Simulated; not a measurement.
## Bands by layer and vacuum level of bilayer T-CdI2

How far below the vacuum do the levels of bilayer T-CdI2 lie, and where along the normal do they sit? Spin–orbit coupling is left out of the bands unless a step names it.

Program: an electronic-structure code. Level of theory: DFT, PBEsol, plane-wave PAW, default files, scalar-relativistic, in the first sound run; inputs show where later runs differ. Results are calculated unless marked as measured.

This is a report of a sequence of runs, with most program output left out.

### 1. The structure

It takes space group R-3m (No. 166, trigonal). Conventional cell: a = 4.332 Å, b = 4.332 Å, c = 66.086 Å, α = 90.00°, β = 90.00°, γ = 120.00°. Nearest to I lie 3 Cd at 3.04 Å. Nearest to Cd lie 6 I at 3.04 Å. Nearest to Cd lie 6 I at 3.04 Å. Farther neighbours and most contacts between anions are not listed.

### 2. The crystal that the slab is cut from

The crystal itself, as given and without relaxation, is the reference for what the surface changes.

Input file input.yaml:

```yaml
crystal:
  lattice:
    - [2.1661258566, 1.2506133464, 22.0287415848]
    - [-2.1661258566, 1.2506133464, 22.0287415848]
    - [0.0, -2.5012266928, 22.0287415848]
  atoms:
    - { symbol: I, position: [0.248362, 0.248362, 0.248362] }
    - { symbol: I, position: [0.751638, 0.751638, 0.751638] }
    - { symbol: I, position: [0.137266, 0.137266, 0.137266] }
    - { symbol: I, position: [0.862734, 0.862734, 0.862734] }
    - { symbol: I, position: [0.359482, 0.359482, 0.359482] }
    - { symbol: I, position: [0.640518, 0.640518, 0.640518] }
    - { symbol: Cd, position: [0.44445, 0.44445, 0.44445] }
    - { symbol: Cd, position: [0.0, 0.0, 0.0] }
    - { symbol: Cd, position: [0.55555, 0.55555, 0.55555] }
kpoints:
  mp_grid: { grid: [6, 6, 6] }
scf:
  occupations: { method: fermi_dirac, width: 0.02 }
  n_extra_bands: 4
hamiltonian:
  xc: pbesol
  pseudopotentials: { kind: paw }
output:
  forces: true
  stress: true
```

On the command line:

```sh
$ dft run input.yaml --threads 2 --pin off --max-ram 6144MiB --backend cpu --events-out ev --progress --plain --runs-dir out
```

The job ended after 24 s (2 threads of Arm Neoverse V1, shared host; peak memory 1.1 GiB).

Numbers from this step:

```
free energy         : -69150.8163 eV
Fermi energy        : 5.873 eV
gap by band count   : 2.292 eV
symmetry operations : 12
pressure            : -1.901 GPa
```

The largest force, 0.31 eV/Å, shows that the atoms would still move at this level, mesh and basis. At -1.9 GPa the cell is away from the equilibrium volume of this level: left free, it would shrink.

### 3. Relaxation

System of this step: CdI2. The cell holds 6 atoms: 4 I and 2 Cd. Its edges and angles: a = 4.332 Å, b = 4.332 Å, c = 25.798 Å, α = 90.0°, β = 90.0°, γ = 120.0°. It derives from CdI2. How the cell was made: sheets cut from a layered crystal; 2 sheets. Regions: L1, 1 atom (1 I); L2, 1 atom (1 Cd); L3, 1 atom (1 I); rest, 3 atoms (2 I and 1 Cd). Vacuum lies along c.

The cut or typed positions aren't at rest, and spectra shift with geometry, so the relaxation comes first. A dispersion term is on, which sets the spacing of the sheets.

Input file input.yaml:

```yaml
crystal:
  lattice:
    - [4.332251713, 0.0, 0.0]
    - [-2.166125857, 3.751840039, 0.0]
    - [0.0, 0.0, 25.7978723201]
  atoms:
    - { symbol: I, position: [0.0, 0.0, 0.70927835] }
    - { symbol: Cd, position: [0.333333333, 0.666666667, 0.642302037] }
    - { symbol: I, position: [0.666666667, 0.333333333, 0.575315477] }
    - { symbol: I, position: [0.0, 0.0, 0.424684523] }
    - { symbol: Cd, position: [0.333333333, 0.666666667, 0.357697963] }
    - { symbol: I, position: [0.666666667, 0.333333333, 0.29072165] }
kpoints:
  mp_grid: { grid: [6, 6, 1] }
scf:
  occupations: { method: fermi_dirac, width: 0.02 }
  n_extra_bands: 8
hamiltonian:
  xc: pbesol
  pseudopotentials: { kind: paw }
  dispersion: d3bj
output:
  forces: true
  write_potential: true
  volumetric_format: []
relax:
  f_tol: 0.03
  max_steps: 45
  cell: { fix: [c, alpha, beta] }
```

Run time: 32 s. Hardware: 2 threads; peak memory 0.76 GiB.

The steps of the relaxation:

| step | energy less that of the first step (eV) | largest force component (eV/Å) | pressure (GPa) | volume (Å³) |
| --- | --- | --- | --- | --- |
| 1 | 0.0000 | 0.3956 | -1.55 | 419.32 |
| 2 | -0.2233 | 0.1354 | -0.30 | 395.61 |
| 3 | -0.2718 | 0.1024 | -0.13 | 379.51 |
| 4 | -0.2816 | 0.0550 | 0.11 | 384.72 |
| 5 | -0.2851 | 0.0069 | 0.00 | 385.94 |
| 6* | -0.2821 | 0.0070 | 0.00 | 385.94 |

Relaxation steps marked * repeat the geometry before them on a plane-wave basis chosen anew for their cell, so energy and pressure can jump there.

The run keeps the 12 symmetry operations that it works with, so distortions that break them were not tested.

| cell as run | before | after | change |
| --- | --- | --- | --- |
| a (Å) | 4.332 | 4.156 | -4.1 % |
| b (Å) | 4.332 | 4.156 | -4.1 % |

The atoms that moved most (Å, along periodic axes as changes of fractional coordinates times the final cell, across vacuum about the mean position):

| atom | dx | dy | dz | length |
| --- | --- | --- | --- | --- |
| I1 | 0.000 | 0.000 | -0.400 | 0.400 |
| I6 | 0.000 | 0.000 | 0.400 | 0.400 |
| Cd5 | 0.000 | 0.000 | 0.390 | 0.390 |
| Cd2 | 0.000 | 0.000 | -0.390 | 0.390 |
| I4 | 0.000 | 0.000 | 0.375 | 0.375 |
| I3 | 0.000 | 0.000 | -0.375 | 0.375 |

The relaxed structure:

```xyz
6
Lattice="4.1562 0.0000 0.0000 -2.0781 3.5994 0.0000 0.0000 0.0000 25.7979" Properties=species:S:1:pos:R:3
I     0.0000    0.0000   17.8983
Cd    0.0000    2.3996   16.1800
I     2.0781    1.1998   14.4670
I     0.0000    0.0000   11.3309
Cd    0.0000    2.3996    9.6179
I     2.0781    1.1998    7.8995
```

Numbers from this step:

* free energy: -46102.2149 eV
* Fermi energy: 1.873 eV
* pressure: -9.31e-4 GPa
* gap on the k-mesh: 2.288 eV
* ionisation potential, upper face: 6.136 eV
* upper vacuum level less the lowest empty level (Kohn–Sham affinity): 3.848 eV
* ionisation potential, lower face: 6.136 eV

The relaxation ends with a largest force component of 0.0070 eV/Å.

### 4. Bands by layer

The main run: bands along the zone's path, each state's share in the top and middle regions, the DOS and the planar potential.

Input file input.yaml:

```yaml
crystal:
  lattice:
    - [4.1562338885, 3.0e-10, 0.0]
    - [-2.0781169445, 3.5994041314, 0.0]
    - [0.0, 0.0, 25.7978723201]
  atoms:
    - { symbol: I, position: [0.0, 0.0, 0.6937907874] }
    - { symbol: Cd, position: [0.3333333333, 0.6666666667, 0.6271841823] }
    - { symbol: I, position: [0.6666666667, 0.3333333333, 0.5607827872] }
    - { symbol: I, position: [0.0, 0.0, 0.4392172128] }
    - { symbol: Cd, position: [0.3333333333, 0.6666666667, 0.3728158177] }
    - { symbol: I, position: [0.6666666667, 0.3333333333, 0.3062092126] }
kpoints:
  mp_grid: { grid: [6, 6, 1] }
scf:
  occupations: { method: fermi_dirac, width: 0.02 }
  n_extra_bands: 12
hamiltonian:
  xc: pbesol
  pseudopotentials: { kind: paw }
output:
  forces: true
  write_potential: true
  volumetric_format: []
  efg: { contact_densities: true }
  dos:
    projected: true
    de: 0.05
    e_range: [-30, 12]
    method: { smearing: { sigma: 0.12, scheme: gaussian } }
  eigenstates:
    kpoints:
      - [0.33333333, 0.33333333, 0.0]
      - [0.31666667, 0.31666667, 0.0]
      - [0.3, 0.3, 0.0]
      - [0.28333333, 0.28333333, 0.0]
      - [0.26666667, 0.26666667, 0.0]
      - [0.25, 0.25, 0.0]
      # [... 40 more points ...]
      - [0.36666667, 0.26666667, 0.0]
      - [0.35, 0.3, 0.0]
    e_range: [-8.0, 6.0]
    unfold:
      supercell_matrix: [[1, 0, 0], [0, 1, 0], [0, 0, 1]]
      layers:
        axis: 3
        edges: [0.151158, 0.406016, 0.406116, 0.593883, 0.593983, 0.848842]
```

It took 35 s on 2 threads; peak memory 1 GiB.

This step gave:

```
free energy                                    : -46100.5740 eV
zero of energy                                 : valence-band maximum
share of occupied states in no projected shell : 0.01 of the occupied states in the window
```

A(k,E), total over k along the path and E. Zero: valence-band maximum.

Ten even steps from '_' (0.04 eV⁻¹) to '@' (7.36 eV⁻¹), each cell a mean:
```
::::::--==++++++++++==========++++****++==========++==----::
::::::::----==++--==++**##**++====----------------====--::::
::::::::::::::--++==::......::----::::::......::::--::::::::
__________________..--::..::--::......::::::::--::..________
______________________..::::..______________________________
..........::::::::::::......::::::::..__________________....
....::::::..________............__....::::....__....::::::..
________________________________________..::::::::..________
____________________________________________________________
____________________________________________________________
__________________......::........__________________________
....::::::::::--++**##@@@@@@##++========----------::::......
----------==++++++**##++++++####**++==----==============----
::::::--========**==::::::::::==++++++============--::::::::
::--============::..__________..::----::::::------======--::
****++==----::..__________________..::::::..........::==++**
::::::::................................::::::::::::::::::::
::::::::--::::::::::..........::::::::::::::::::::::::::::::
......____________________________________....::::..........
____________________________________________________________
____________________________________________________________
____________________________________________________________
```
Columns: k along the path (Å⁻¹) from 0 to 2.38; rows upwards: E (eV) from -6.55 to 6.85.

A(k,E), top over k along the path and E. Zero: valence-band maximum.

Ten even steps from '_' (0.01 eV⁻¹) to '@' (2.16 eV⁻¹), each cell a mean:
```
--------==++++++++++++========++**********++++++++**++==----
::--------==++++====**##%%%%**++++==================++==--::
--::::--------==**++--::....::----::::::::..::::::----::----
________________..::--::..::--::::::::::::::----::..________
____________________..::::::..______________________________
..........::--------::::::::::----::::..________________....
::::::::::....______..::::::....__..::::::........::--::::::
________________________________________..::----::::..______
____________________________________________________________
____________________________________________________________
__________________......::........__________________________
....::::::::::--==**##@@@@@@##++========----------::::......
--==------==++**++**##++==++####**++==============++++====--
::::--========++**==::::::::::==++++++++==========--::::::::
----========++==::..__________..::------::::------==++==----
##**++====--::..__________________..::::::..........::==**##
::::::::................................::::----------::::::
--------------::::::::::::::::::::::--------::::::::::::----
........________________________________....::::::::........
____________________________________________________________
____________________________________________________________
____________________________________________________________
```
Columns: k along the path (Å⁻¹) from 0 to 2.38; rows upwards: E (eV) from -6.55 to 6.85.

A(k,E), middle over k along the path and E. Zero: valence-band maximum.

Ten even steps from '0' (0.02 eV⁻¹) to '9' (3.04 eV⁻¹), each cell a mean:
```
111235432221112223333322333321
111122332122222221122222334211
111111123310001222211111222111
000000000122112211112222210000
000000000001210000000000000000
000111222211111121100000000000
111111000011111001111100011111
000000000000000000001111110000
000000000000000000000000000000
000000000000000000000000000000
000000000111211110000000000000
112222345679997654444333322211
333334555676667764333333344333
222233345422112444444444322222
233433342100000123322223344332
654333210000000001222111112456
222211111100000011112222222222
222222221111111112222222222222
110000000000000000000111111111
000000000000000000000000000000
000000000000000000000000000000
000000000000000000000000000000
```
Columns: k along the path (Å⁻¹) from 0 to 2.38; rows upwards: E (eV) from -6.55 to 6.85.

Peaks of A(k,E) at the labelled points: for each region the eleven nearest the zero at most, each over 6 % of that point's highest, and the highest may be left out; weight and spread sum the levels within three half widths or 0.3 eV, so near peaks share levels. Peaks of the spectral function, the first 40 of 86 rows:

| point | weight on | E (eV) | A (1/eV) | weight near the peak | rms spread of levels (eV) |
| --- | --- | --- | --- | --- | --- |
| K | total | -4.01 | 3.101 | 2 | 0.065 |
| K | total | -2.85 | 4.557 | 5 | 0.192 |
| K | total | -2.49 | 6.152 | 6 | 0.233 |
| K | total | -1.09 | 3.703 | 2 | 0 |
| K | total | -0.49 | 3.61 | 2 | 0 |
| K | total | 2.73 | 1.816 | 2 | 0.3 |
| K | total | 3.31 | 1.823 | 2 | 0.3 |
| K | total | 5.59 | 3.411 | 2 | 0 |
| K | total | 6.43 | 3.49 | 2 | 0 |
| K | top | -4.01 | 1.017 | 0.659 | 0.065 |
| K | top | -2.49 | 1.999 | 1.797 | 0.218 |
| K | top | -1.09 | 1.264 | 0.699 | 0 |
| K | top | -0.49 | 1.033 | 0.558 | 0 |
| K | top | 2.73 | 0.603 | 0.686 | 0.3 |
| K | top | 3.31 | 0.644 | 0.686 | 0.3 |
| K | top | 5.59 | 1.225 | 0.718 | 0 |
| K | top | 6.43 | 1.316 | 0.765 | 0 |
| K | middle | -4.03 | 1.073 | 0.68 | 0.065 |
| K | middle | -2.87 | 2.033 | 1.938 | 0.194 |
| K | middle | -2.51 | 2.152 | 2.403 | 0.251 |
| K | middle | -1.09 | 1.174 | 0.6 | 0 |
| K | middle | -0.49 | 1.543 | 0.883 | 0 |
| K | middle | 2.73 | 0.609 | 0.627 | 0.299 |
| K | middle | 3.31 | 0.534 | 0.627 | 0.299 |
| K | middle | 5.59 | 0.958 | 0.563 | 0 |
| K | middle | 6.43 | 0.852 | 0.466 | 0 |
| Γ | total | -3.99 | 1.827 | 2 | 0.285 |
| Γ | total | -3.43 | 1.854 | 2 | 0.285 |
| Γ | total | -1.55 | 2.008 | 1 | 0 |
| Γ | total | -0.39 | 8.294 | 9 | 0.212 |
| Γ | total | -0.11 | 7.969 | 9 | 0.212 |
| Γ | total | 2.73 | 1.865 | 1 | 0 |
| Γ | total | 3.43 | 1.955 | 1 | 0 |
| Γ | total | 4.37 | 3.412 | 2 | 0.021 |
| Γ | total | 6.21 | 6.514 | 6 | 0.194 |
| Γ | total | 6.79 | 2.489 | 3 | 0.242 |
| Γ | top | -3.99 | 0.567 | 0.692 | 0.282 |
| Γ | top | -3.43 | 0.699 | 0.692 | 0.282 |
| Γ | top | -1.55 | 0.649 | 0.335 | 0 |
| Γ | top | -0.11 | 2.474 | 2.53 | 0.205 |

The DOS has structure finer than the step of the table below, so its rows give means over 1 eV, whole bins alone (the curve runs from -14.2 to 6.87 eV). Peaks (eV: height): total -11.6: 20.8, -7.5: 54.7, -0.4: 11.8, 6.4: 10.8; I 5p -2.0: 7.47, -1.6: 7.00, -0.8: 9.89, -0.4: 11.3; Cd 4d -7.5: 53.2; I 5s -11.6: 19.8; Cd 5s -12.0: 0.369, -4.0: 2.84, 3.0: 2.47, 3.4: 2.43.

* holds the states left over by the projection beside any projected weight of its own. The DOS by E, zero at the valence-band maximum; means over each step; values in states/eV/cell:

| E (eV) | total | I 5p | Cd 4d | I 5s | Cd 5s | Cd 5p* |
| --- | --- | --- | --- | --- | --- | --- |
| -13 | 0.0229 | 1.2e-4 | 0 | 0.0191 | 0.00372 | 0 |
| -12 | 7.21 | 0.0579 | 0.183 | 6.70 | 0.258 | 0.0114 |
| -11 | 0.762 | 0.00404 | 0.0279 | 0.726 | 0.00325 | 0.00151 |
| -10 | 0 | 0 | 0 | 0 | 0 | 0 |
| -9 | 0 | 0 | 0 | 0 | 0 | 0 |
| -8 | 9.63 | 0.230 | 9.33 | 0.0513 | 0.00630 | 0.00969 |
| -7 | 10.4 | 0.164 | 10.0 | 0.147 | 0.00778 | 0.00739 |
| -6 | 0 | 0 | 0 | 0 | 0 | 0 |
| -5 | 0.00112 | 7.0e-4 | 0 | 0 | 3.7e-4 | 0 |
| -4 | 3.84 | 2.35 | 0.0596 | 0.165 | 1.23 | 0.0253 |
| -3 | 2.97 | 2.73 | 0.0339 | 0.0375 | 0.0707 | 0.0930 |
| -2 | 5.74 | 5.41 | 0.0525 | 0.0262 | 0.0515 | 0.199 |
| -1 | 7.37 | 7.03 | 0.141 | 0.0148 | 0.0291 | 0.158 |
| 0 | 4.09 | 3.94 | 0.108 | 0.00196 | 0.00603 | 0.0284 |
| 1 | 0 | 0 | 0 | 0 | 0 | 0 |
| 2 | 0.275 | 0.0940 | 4.7e-4 | 0.00340 | 0.150 | 0.0270 |
| 3 | 3.31 | 1.23 | 0.00312 | 0.0615 | 1.65 | 0.361 |
| 4 | 0.513 | 0.155 | 2.6e-4 | 0.0182 | 0.204 | 0.135 |
| 5 | 2.42 | 0.0726 | 3.1e-4 | 0.00690 | 0.0621 | 2.28 |
| 6 | 7.44 | 0.184 | 0.00148 | 0.00636 | 0.0581 | 7.19 |

Sums over each group's atoms; a table of it gives point samples, which can step over narrow peaks. The DOS of the group by E, zero at the valence-band maximum; 7 of 10 lines; values in states/eV:

| E (eV) | other layers: I 5p | layer 2: Cd 4d | other layers: Cd 4d | layer 1: I 5p | layer 3: I 5p | other layers: I 5s | layer 3: I 5s |
| --- | --- | --- | --- | --- | --- | --- | --- |
| -13 | 0 | 0 | 0 | 0 | 0 | 0 | 0 |
| -12 | 0.0292 | 0.0194 | 0.0194 | 0.0110 | 0.0181 | 2.03 | 1.24 |
| -11 | 0 | 0 | 0 | 0 | 0 | 1.4e-4 | 4.6e-5 |
| -10 | 0 | 0 | 0 | 0 | 0 | 0 | 0 |
| -9 | 0 | 0 | 0 | 0 | 0 | 0 | 0 |
| -8 | 9.9e-4 | 0.0293 | 0.0293 | 4.8e-4 | 5.1e-4 | 5.3e-5 | 2.6e-5 |
| -7 | 0.00498 | 0.248 | 0.248 | 0.00242 | 0.00256 | 0.00927 | 0.00459 |
| -6 | 0 | 0 | 0 | 0 | 0 | 0 | 0 |
| -5 | 0 | 0 | 0 | 0 | 0 | 0 | 0 |
| -4 | 2.20 | 0.0601 | 0.0601 | 0.953 | 1.25 | 0.118 | 0.0544 |
| -3 | 1.68 | 0.0223 | 0.0223 | 0.722 | 0.962 | 0.00850 | 0.00446 |
| -2 | 3.09 | 0.0285 | 0.0285 | 1.60 | 1.48 | 0.00975 | 0.00367 |
| -1 | 3.49 | 0.0767 | 0.0767 | 2.26 | 1.23 | 0.00921 | 0.00536 |
| 0 | 1.50 | 0.0426 | 0.0426 | 0.718 | 0.787 | 2.0e-4 | 1.4e-4 |
| 1 | 0 | 0 | 0 | 0 | 0 | 0 | 0 |
| 2 | 0.00327 | 0 | 0 | 0.00176 | 0.00151 | 1.2e-4 | 8.2e-5 |
| 3 | 0.800 | 0.00219 | 0.00219 | 0.387 | 0.413 | 0.0190 | 0.00904 |
| 4 | 0.00182 | 0 | 0 | 8.4e-4 | 9.9e-4 | 2.4e-4 | 1.1e-4 |
| 5 | 0.0563 | 2.7e-4 | 2.7e-4 | 0.0294 | 0.0269 | 0.00770 | 0.00400 |
| 6 | 0.0831 | 5.6e-4 | 5.6e-4 | 0.0384 | 0.0447 | 0.00159 | 5.5e-4 |

[end of part 1 of 2]

[Logs are printed without paths, hosts, clocks, repeated set-up lines and the standing remarks that a program may print on its own settings, such as how far it seeks lower states.]

[Hosts, paths, dates, database ids (printed as entryN), source tags and the programs' standing remarks are cut or masked in the printed files.]

[Maps of the electrostatic potential energy from the program leave out the sawtooth potential of an applied field or a dipole correction, so their vacuum need not be flat; work functions include it.]
